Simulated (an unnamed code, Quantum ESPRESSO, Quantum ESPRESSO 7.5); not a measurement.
# Mo(110) under a row of overlayers

Aim: how a monolayer of each of several elements shifts the work function of Mo(110).

Calculated with Quantum ESPRESSO 7.5; plane-wave DFT, PBE, GBRV ultrasoft pseudopotentials (geometry by the unnamed code with PAW datasets; geometry under PBE).

**What experiment says.**

For Mo (clean (110) face), “Anisotropic work function of elemental crystals” (2019, arxiv:1902.07811) quotes earlier work: work function (clean (110) face) 4.95 eV.

This is a report of a sequence of runs, with most program output left out.

## Step 1: The starting structure

The cell holds 5 atoms: 5 Mo. Cell: a = 2.728 Å, b = 2.728 Å, c = 24.910 Å, α = 90.0°, β = 90.0°, γ = 70.5°. It derives from Mo. Vacuum lies along c.

As a file:

```cif
data_structure
_symmetry_space_group_name_H-M 'P 1'
_symmetry_Int_Tables_number 1
_cell_length_a 2.7280
_cell_length_b 2.7280
_cell_length_c 24.9095
_cell_angle_alpha 90.000
_cell_angle_beta 90.000
_cell_angle_gamma 70.529
_cell_volume 174.77
loop_
_atom_site_label
_atom_site_type_symbol
_atom_site_fract_x
_atom_site_fract_y
_atom_site_fract_z
_atom_site_occupancy
Mo1 Mo 0.00000 0.00000 0.32116 1
Mo2 Mo 0.50000 0.50000 0.41058 1
Mo3 Mo 0.00000 0.00000 0.50000 1
Mo4 Mo 0.50000 0.50000 0.58942 1
Mo5 Mo 0.00000 0.00000 0.67884 1
```

This is the clean slab. Each overlayer is one atom a surface cell, set on the long-bridge site and held there by symmetry.

## Step 2: Relaxation with the unnamed code, clean face

The geometry comes first, from a plane-wave PAW code, so that the later runs on this slab share one structure.

input.yaml

```yaml
crystal:
  lattice:
    - [2.2273863607, -1.575, 0.0]
    - [2.2273863607, 1.575, 0.0]
    - [0.0, 0.0, 24.909545443]
  atoms:
    - { symbol: Mo, position: [0.0, 0.0, 0.3211620227] }
    - { symbol: Mo, position: [0.5, 0.5, 0.4105810114] }
    - { symbol: Mo, position: [0.0, 0.0, 0.5] }
    - { symbol: Mo, position: [0.5, 0.5, 0.5894189886] }
    - { symbol: Mo, position: [0.0, 0.0, 0.6788379773] }
kpoints:
  mp_grid: { grid: [10, 10, 1] }
hamiltonian:
  xc: pbe
scf:
  occupations: { method: fermi_dirac, width: 0.1 }
  convergence: { dr2_threshold: 1.0e-08 }
efield:
  axis: 3
  dipole_correction: true
  ramp_position: 0.97
  ramp_width: 0.04
relax:
  f_tol: 0.01
  constraints: [{ sites: [0, 1, 2] }]
output:
  write_potential: true
  write_density: true
  volumetric_format: npy
```

Launch:

```sh
> dft run input.yaml --threads 4 --pin off --max-ram 8192MiB --backend cpu --events-out ev --progress --plain --runs-dir out
```

Wall time 20 s (4 threads of Arm Neoverse V2, shared host); peak memory 0.59 GiB; 78 s of CPU time.

Relaxation path:

```tsv
step	energy less that of the first step (eV)	largest force component (eV/Å)
1	0.0000	0.6287
2	0.0070	0.7584
3	-0.0227	0.1098
4	-0.0233	0.0029
```

Relaxation step 2 was tried and not accepted.

The atoms that moved most (Å):

```tsv
atom	dx	dy	dz	length
Mo5	0.000	0.000	-0.056	0.056
Mo4	0.000	0.000	0.027	0.027
```

The relaxation lowers the energy by 5 meV an atom. Held were the atoms numbered 1, 2 and 3; the forces quoted are those on the free ones.

Numbers from this step:

```
free energy                     : -24777.6668 eV
energy at zero smearing         : -24777.5896 eV
smearing term TS                : 0.1544 eV
Fermi energy                    : 6.990 eV
symmetry operations             : 4
work function of the upper face : 4.551 eV
work function of the lower face : 4.660 eV
dipole along the normal         : 0.004218 e·Å
```

## Step 3: SCF with pw.x, clean face

The effective screening medium with bc1 puts vacuum on both sides and removes the images along the normal. The slab must sit about z = 0, symmetry is kept, and the .esm1 file holds the planar potential.

Level of this step: plane-wave DFT, PBE, GBRV ultrasoft pseudopotentials (Quantum ESPRESSO 7.5).

clean.esm.in

```
&control
  prefix = 'clean.esm'
  outdir = './out'
  pseudo_dir = './pseudo'
  calculation = 'scf'
  tprnfor = .true.
/
&system
  ibrav = 0
  nat = 5
  ntyp = 1
  ecutwfc = 40
  ecutrho = 200
  occupations = 'smearing'
  smearing = 'mv'
  degauss = 0.02
  assume_isolated = 'esm'
  esm_bc = 'bc1'
/
&electrons
  conv_thr = 1e-07
  mixing_beta = 0.4
  electron_maxstep = 120
  mixing_mode = 'local-TF'
/
ATOMIC_SPECIES
  Mo  95.9500  mo_pbe_v1.uspp.F.UPF
CELL_PARAMETERS angstrom
  2.22738636070000 -1.57500000000000 0.00000000000000
  2.22738636070000 1.57500000000000 0.00000000000000
  0.00000000000000 0.00000000000000 24.90954544300000
ATOMIC_POSITIONS crystal
  Mo  0.000000000000 0.000000000000 -0.177705332315
  Mo  0.500000000000 0.500000000000 -0.088286343615
  Mo  0.000000000000 0.000000000000 0.001132644985
  Mo  0.500000000000 0.500000000000 0.091651296829
  Mo  0.000000000000 -0.000000000000 0.177705332315
K_POINTS automatic
  10 10 1 0 0 0
```

Launch:

```sh
> OMP_NUM_THREADS=1 mpirun -n 4 pw.x -nk 4 -in clean.esm.in > clean.esm.out
```

Numbers from this step:

| Quantity | Value |
| --- | --- |
| free energy | -9476.5085 eV |
| Fermi energy | -4.636 eV |
| vacuum line at the lower end of the cell, over the Fermi level | 4.698 eV |
| vacuum line at the upper end of the cell, over the Fermi level | 4.574 eV |

The potential energy, planar mean oscillates, so the rows of the table below give means over windows of 2.19 Å about each position, cut where the curve ends. Its maxima inside the range that stand out by 2 % of the span (Å: eV): -3.3: -2.14, -1.0: -2.34, 1.1: -2.06, 3.3: -2.98. Its minima: -4.4: -34.1, -2.2: -34.7, 0.0: -34.6, 2.3: -34.7, 4.4: -34.1.

Electrostatic potential energy of an electron; zero at the Fermi level. Table of potential energy, planar mean by z; means over each step:

```tsv
z (Å)	potential energy, planar mean (eV)
-11.35	4.70
-9.16	4.69
-6.97	4.29
-4.79	-15.2
-2.60	-16.4
-0.41	-16.4
1.78	-16.3
3.97	-16.6
6.16	1.89
8.35	4.56
10.54	4.57
```

The vacuum levels are read from the outermost 0.7 Å of the cell on either side.

The run needed 28 iterations to bring the estimated error under 1e-07 Ry; the largest force on any atom, held or free, is 0.67 eV/Å.

Inside the slab this potential holds the local part of the pseudopotentials, which can be repulsive at the nuclei; only its value in the vacuum has a meaning of its own.

## Step 4: Projections on atomic orbitals, clean face

Projections on atomic orbitals tell which layers and orbitals hold the states near the zero of energy.

clean.pdos.in

```
&projwfc
  prefix = 'clean.esm'
  outdir = './out'
  filpdos = 'clean.pdos'
  Emin = -12.636
  Emax = -0.636
  DeltaE = 0.1
  ngauss = 0
  degauss = 0.01
/
```

Launch:

```sh
> OMP_NUM_THREADS=1 mpirun -n 4 projwfc.x -in clean.pdos.in > clean.pdos.out
```

Read from the output:

```
spilling of the projection : 0.0011
```

Projected DOS an atom over height of the atomic layer and energy from the Fermi level. Columns are the atomic layers from the bottom up.

Ten even steps from '_' (0.00 states/eV) to '@' (1.88 states/eV), each cell a mean:
```
**##******
##======**
##====--##
**::::::**
**::::::**
##--==--##
@@##%%**@@
**++**++++
##********
%%@@%%@@%%
==##%%%%++
++**++**++
++%%**%%**
::******--
..==**++::
__......__
__________
__________
__________
__________
__________
__________
```
Columns: height of the atomic layer (Å) from -4.43 to 4.43; rows upwards: energy from the Fermi level (eV) from -8.00 to 1.10.

The atomic orbitals miss 0.1 % of the occupied states; for empty states the projections can miss much more.

## Step 5: Relaxation with the unnamed code, Cu overlayer

Level of this step: plane-wave DFT, PBE, unnamed-code PAW (unnamed code).

System of this step: Mo(110), 5 layers, one monolayer of Cu on longbridge sites. The cell holds 6 atoms: 5 Mo and 1 Cu. Cell: a = 2.728 Å, b = 2.728 Å, c = 27.910 Å, α = 90.0°, β = 90.0°, γ = 70.5°. It derives from Mo. Vacuum lies along c.

input.yaml, the sections that differ from step 2:

```yaml
crystal:
  lattice:
    - [2.2273863607, -1.575, 0.0]
    - [2.2273863607, 1.575, 0.0]
    - [0.0, 0.0, 27.909545443]
  atoms:
    - { symbol: Mo, position: [0.0, 0.0, 0.2973892935] }
    - { symbol: Mo, position: [0.5, 0.5, 0.3771966255] }
    - { symbol: Mo, position: [0.0, 0.0, 0.4570039576] }
    - { symbol: Mo, position: [0.5, 0.5, 0.5368112896] }
    - { symbol: Mo, position: [0.0, 0.0, 0.6166186217] }
    - { symbol: Cu, position: [0.5, 0.5, 0.7021539669] }
# kpoints, hamiltonian, scf, efield, relax, output: as in step 2
```

Launch:

```sh
> dft run input.yaml --threads 4 --pin off --max-ram 8192MiB --backend cpu --events-out ev --progress --plain --runs-dir out
```

The job ended after 31 s (4 threads; peak memory 0.67 GiB).

Relaxation path:

```tsv
step	energy less that of the first step (eV)	largest force component (eV/Å)
1	0.0000	0.9613
2	-0.1727	0.2243
3	-0.1899	0.1228
4	-0.1937	0.0038
```

The atoms that moved most (Å):

```tsv
atom	dx	dy	dz	length
Cu6	0.000	0.000	-0.334	0.334
Mo4	0.000	0.000	0.020	0.020
Mo5	0.000	0.000	-0.006	0.006
```

The relaxed structure:

```xyz
6
Lattice="2.2274 -1.5750 0.0000 2.2274 1.5750 0.0000 0.0000 0.0000 27.9095" Properties=species:S:1:pos:R:3
Mo    0.0000    0.0000    8.3000
Mo    2.2274    0.0000   10.5274
Mo    0.0000    0.0000   12.7548
Mo    2.2274    0.0000   15.0026
Mo    0.0000    0.0000   17.2032
Cu    2.2274    0.0000   19.2632
```

The relaxation lowers the energy by 32 meV an atom. Held were the atoms numbered 1, 2 and 3; the forces quoted are those on the free ones.

This step gave:

| Item | Value |
| --- | --- |
| free energy | -31403.0914 eV |
| energy at zero smearing | -31403.0073 eV |
| smearing term TS | 0.1681 eV |
| Fermi energy | 7.059 eV |
| work function of the upper face | 4.344 eV |
| work function of the lower face | 4.680 eV |
| dipole along the normal | 0.01306 e·Å |

## Step 6: Self-consistent run, Cu overlayer

Level of this step: plane-wave DFT, PBE, GBRV ultrasoft pseudopotentials (Quantum ESPRESSO 7.5).

Cu.esm.in

```
&control
  prefix = 'Cu.esm'
  outdir = './out'
  pseudo_dir = './pseudo'
  calculation = 'scf'
  tprnfor = .true.
/
&system
  ibrav = 0
  nat = 6
  ntyp = 2
  ecutwfc = 40
  ecutrho = 200
  occupations = 'smearing'
  smearing = 'mv'
  degauss = 0.02
  assume_isolated = 'esm'
  esm_bc = 'bc1'
/
&electrons
  conv_thr = 1e-07
  mixing_beta = 0.4
  electron_maxstep = 120
  mixing_mode = 'local-TF'
/
ATOMIC_SPECIES
  Mo  95.9500  mo_pbe_v1.uspp.F.UPF
  Cu  63.5460  cu_pbe_v1.2.uspp.F.UPF
CELL_PARAMETERS angstrom
  2.22738636070000 -1.57500000000000 0.00000000000000
  2.22738636070000 1.57500000000000 0.00000000000000
  0.00000000000000 0.00000000000000 27.90954544300000
ATOMIC_POSITIONS crystal
  Mo  0.000000000000 0.000000000000 -0.196406079462
  Mo  0.500000000000 0.500000000000 -0.116598747462
  Mo  0.000000000000 0.000000000000 -0.036791415362
  Mo  0.500000000000 0.500000000000 0.043750084291
  Mo  -0.000000000000 -0.000000000000 0.122597300705
  Cu  0.500000000000 0.500000000000 0.196406079462
K_POINTS automatic
  10 10 1 0 0 0
```

Launch:

```sh
> OMP_NUM_THREADS=1 mpirun -n 4 pw.x -nk 4 -in Cu.esm.in > Cu.esm.out
```

Residual by cycle:

cycle, log10 residual and a bar from the least value:
```
        1        4.0 ##################
        2        4.5 #############################
        3        3.3 
        4        3.9 #############
        5        4.3 ########################
        6        4.0 ##################
        7        4.5 ##############################
        8        4.5 ##############################
        9        4.5 ##############################
       10        4.5 ##############################
       11        4.5 #############################
       12        4.5 #############################
```

The run ended with an error.

After 12 cycles the residual stands at 30636.

The message is a late symptom: the SCF loop had diverged, with an estimated accuracy of 3.06e+04 Ry in its last cycle.

## Step 7: Geometry from the unnamed code, Au overlayer

Level of this step: plane-wave DFT, PBE, unnamed-code PAW (unnamed code).

System of this step: Mo(110), 5 layers, one monolayer of Au on longbridge sites. The cell holds 6 atoms: 5 Mo and 1 Au. Cell: a = 2.728 Å, b = 2.728 Å, c = 27.910 Å, α = 90.0°, β = 90.0°, γ = 70.5°. It derives from Mo. Vacuum lies along c.

input.yaml, as its differences from the input of step 5:

```diff
@@ -11,3 +11,3 @@
     - { symbol: Mo, position: [0.0, 0.0, 0.6166186217] }
-    - { symbol: Cu, position: [0.5, 0.5, 0.7021539669] }
+    - { symbol: Au, position: [0.5, 0.5, 0.7038658614] }
 kpoints:
```

Launch:

```sh
> dft run input.yaml --threads 4 --pin off --max-ram 8192MiB --backend cpu --events-out ev --progress --plain --runs-dir out
```

Elapsed: 27 s, on 4 threads; peak memory 0.67 GiB.

Step by step:

```tsv
step	energy less that of the first step (eV)	largest force component (eV/Å)
1	0.0000	0.4808
2	0.0230	0.6845
3	-0.0128	0.0505
4	-0.0130	0.0070
```

Relaxation step 2 was tried and not accepted.

Forces are held to the 4 operations that the run works with; a distortion that breaks them can't arise in this run.

The atoms that moved most (Å):

```tsv
atom	dx	dy	dz	length
Au6	0.000	0.000	-0.058	0.058
Mo5	0.000	0.000	-0.029	0.029
Mo4	0.000	0.000	0.024	0.024
```

Final coordinates:

```cif
data_structure
_symmetry_space_group_name_H-M 'P 1'
_symmetry_Int_Tables_number 1
_cell_length_a 2.7280
_cell_length_b 2.7280
_cell_length_c 27.9095
_cell_angle_alpha 90.000
_cell_angle_beta 90.000
_cell_angle_gamma 70.529
_cell_volume 195.82
loop_
_atom_site_label
_atom_site_type_symbol
_atom_site_fract_x
_atom_site_fract_y
_atom_site_fract_z
_atom_site_occupancy
Mo1 Mo 0.00000 0.00000 0.29739 1
Mo2 Mo 0.50000 0.50000 0.37720 1
Mo3 Mo 0.00000 0.00000 0.45700 1
Mo4 Mo 0.50000 0.50000 0.53766 1
Mo5 Mo 0.00000 0.00000 0.61558 1
Au6 Au 0.50000 0.50000 0.70177 1
```

The relaxation lowers the energy by 2 meV an atom. Held were the atoms numbered 1, 2 and 3; the forces quoted are those on the free ones.

This step gave:

- free energy: -37927.5869 eV
- energy at zero smearing: -37927.5067 eV
- smearing term TS: 0.1603 eV
- Fermi energy: 7.828 eV
- work function of the upper face: 4.909 eV
- work function of the lower face: 4.664 eV
- dipole along the normal: -0.009474 e·Å

## Step 8: Self-consistent run, Au overlayer

Level of this step: plane-wave DFT, PBE, GBRV ultrasoft pseudopotentials (Quantum ESPRESSO 7.5).

Au.esm.in

```
&control
  prefix = 'Au.esm'
  outdir = './out'
  pseudo_dir = './pseudo'
  calculation = 'scf'
  tprnfor = .true.
/
&system
  ibrav = 0
  nat = 6
  ntyp = 2
  ecutwfc = 40
  ecutrho = 200
  occupations = 'smearing'
  smearing = 'mv'
  degauss = 0.02
  assume_isolated = 'esm'
  esm_bc = 'bc1'
/
&electrons
  conv_thr = 1e-07
  mixing_beta = 0.4
  electron_maxstep = 120
  mixing_mode = 'local-TF'
/
ATOMIC_SPECIES
  Mo  95.9500  mo_pbe_v1.uspp.F.UPF
  Au  196.9666  au_pbe_v1.uspp.F.UPF
CELL_PARAMETERS angstrom
  2.22738636070000 -1.57500000000000 0.00000000000000
  2.22738636070000 1.57500000000000 0.00000000000000
  0.00000000000000 0.00000000000000 27.90954544300000
ATOMIC_POSITIONS crystal
  Mo  0.000000000000 0.000000000000 -0.202190930262
  Mo  0.500000000000 0.500000000000 -0.122383598262
  Mo  0.000000000000 0.000000000000 -0.042576266162
  Mo  0.500000000000 0.500000000000 0.038080765221
  Mo  -0.000000000000 -0.000000000000 0.115994992700
  Au  0.500000000000 0.500000000000 0.202190930262
K_POINTS automatic
  10 10 1 0 0 0
```

Launch:

```sh
> OMP_NUM_THREADS=1 mpirun -n 4 pw.x -nk 4 -in Au.esm.in > Au.esm.out
```

Read from the output:

| Property | Result |
| --- | --- |
| free energy | -11041.5824 eV |
| Fermi energy | -4.812 eV |
| vacuum line at the lower end of the cell, over the Fermi level | 4.696 eV |
| vacuum line at the upper end of the cell, over the Fermi level | 4.929 eV |

The potential energy, planar mean oscillates, so the rows of the table below give means over windows of 2.27 Å about each position, cut where the curve ends. Its maxima inside the range that stand out by 2 % of the span (Å: eV): -4.5: -2.11, -2.3: -2.27, -0.1: -2.13, 2.2: -2.73, 4.5: -0.448. Its minima: -5.7: -34.0, -3.4: -34.5, -1.2: -34.6, 1.1: -34.6, 3.3: -34.4, 5.2: -3.08.

Electrostatic potential energy of an electron; zero at the Fermi level. Table of potential energy, planar mean by z; means over each step:

```tsv
z (Å)	potential energy, planar mean (eV)
-12.81	4.70
-10.54	4.69
-8.28	4.33
-6.01	-14.7
-3.74	-16.0
-1.47	-16.1
0.80	-16.0
3.07	-16.0
5.34	-2.09
7.61	3.90
9.88	4.93
12.15	4.93
```

The covered face stands at 4.93 eV against 4.57 eV when clean.

Inside the slab this potential holds the local part of the pseudopotentials, which can be repulsive at the nuclei; only its value in the vacuum has a meaning of its own.

## Step 9: Projected density of states, Au overlayer

Au.pdos.in

```
&projwfc
  prefix = 'Au.esm'
  outdir = './out'
  filpdos = 'Au.pdos'
  Emin = -12.812
  Emax = -0.812
  DeltaE = 0.1
  ngauss = 0
  degauss = 0.01
/
```

Launch:

```sh
> OMP_NUM_THREADS=1 mpirun -n 4 projwfc.x -in Au.pdos.in > Au.pdos.out
```

Numbers from this step:

- spilling of the projection: 0.001

Projected DOS an atom over height of the atomic layer and energy from the Fermi level. Columns are the atomic layers from the bottom up.

Values in states/eV, 22 rows by 6 columns, each cell a mean:
```
1.53 1.40 1.39 1.37 1.36 0.32
1.30 1.03 1.04 0.91 1.04 0.37
1.38 0.75 0.87 0.64 1.12 0.39
1.30 0.52 0.45 0.48 1.23 0.40
1.24 0.38 0.51 0.43 1.14 0.48
1.32 0.67 0.72 0.59 0.76 0.46
1.84 1.27 1.47 1.40 1.39 0.62
1.17 1.04 1.26 1.27 1.07 0.79
1.45 1.25 1.32 1.28 1.16 1.00
1.57 1.71 1.43 1.56 1.05 2.17
0.90 1.51 1.50 1.59 0.91 2.57
1.09 1.32 1.10 1.21 1.24 2.55
1.15 1.61 1.22 1.55 0.96 2.87
0.54 1.36 1.35 1.10 1.01 2.57
0.32 0.96 1.18 0.93 0.72 1.73
0.10 0.26 0.32 0.36 0.66 2.81
0.06 0.13 0.14 0.19 0.45 2.15
0.03 0.06 0.07 0.07 0.17 1.06
0.02 0.06 0.08 0.07 0.18 1.01
0.00 0.01 0.02 0.02 0.08 0.24
0.00 0.00 0.00 0.01 0.06 0.15
0.00 0.00 0.00 0.01 0.08 0.18
```
Columns: height of the atomic layer (Å) from -5.64 to 5.64 (not evenly spaced); rows upwards: energy from the Fermi level (eV) from -8.00 to 1.20.

The atomic orbitals miss 0.1 % of the occupied states; for empty states the projections can miss much more.

## Step 10: Relaxation with the unnamed code, Pd overlayer

Level of this step: plane-wave DFT, PBE, unnamed-code PAW (unnamed code).

System of this step: Mo(110), 5 layers, one monolayer of Pd on longbridge sites. The cell holds 6 atoms: 5 Mo and 1 Pd. Its edges and angles: a = 2.728 Å, b = 2.728 Å, c = 27.910 Å, α = 90.0°, β = 90.0°, γ = 70.5°. It derives from Mo. Vacuum lies along c.

input.yaml, as its differences from the input of step 7:

```diff
@@ -11,3 +11,3 @@
     - { symbol: Mo, position: [0.0, 0.0, 0.6166186217] }
-    - { symbol: Au, position: [0.5, 0.5, 0.7038658614] }
+    - { symbol: Pd, position: [0.5, 0.5, 0.7051432847] }
 kpoints:
```

Launch:

```sh
> dft run input.yaml --threads 4 --pin off --max-ram 8192MiB --backend cpu --events-out ev --progress --plain --runs-dir out
```

Run time: 29 s. Hardware: 4 threads; peak memory 0.66 GiB.

(Continued in part 2 of 2.)

[Logs are printed without paths, hosts, clocks, repeated set-up lines and the standing remarks that a program may print on its own settings, such as how far it seeks lower states.]

[Hosts, paths, dates, database ids (printed as entryN), source tags and the programs' standing remarks are cut or masked in the printed files.]

[Maps of the electrostatic potential energy from the unnamed code leave out the sawtooth potential of an applied field or a dipole correction, so their vacuum need not be flat; planar profiles and work functions include it.]
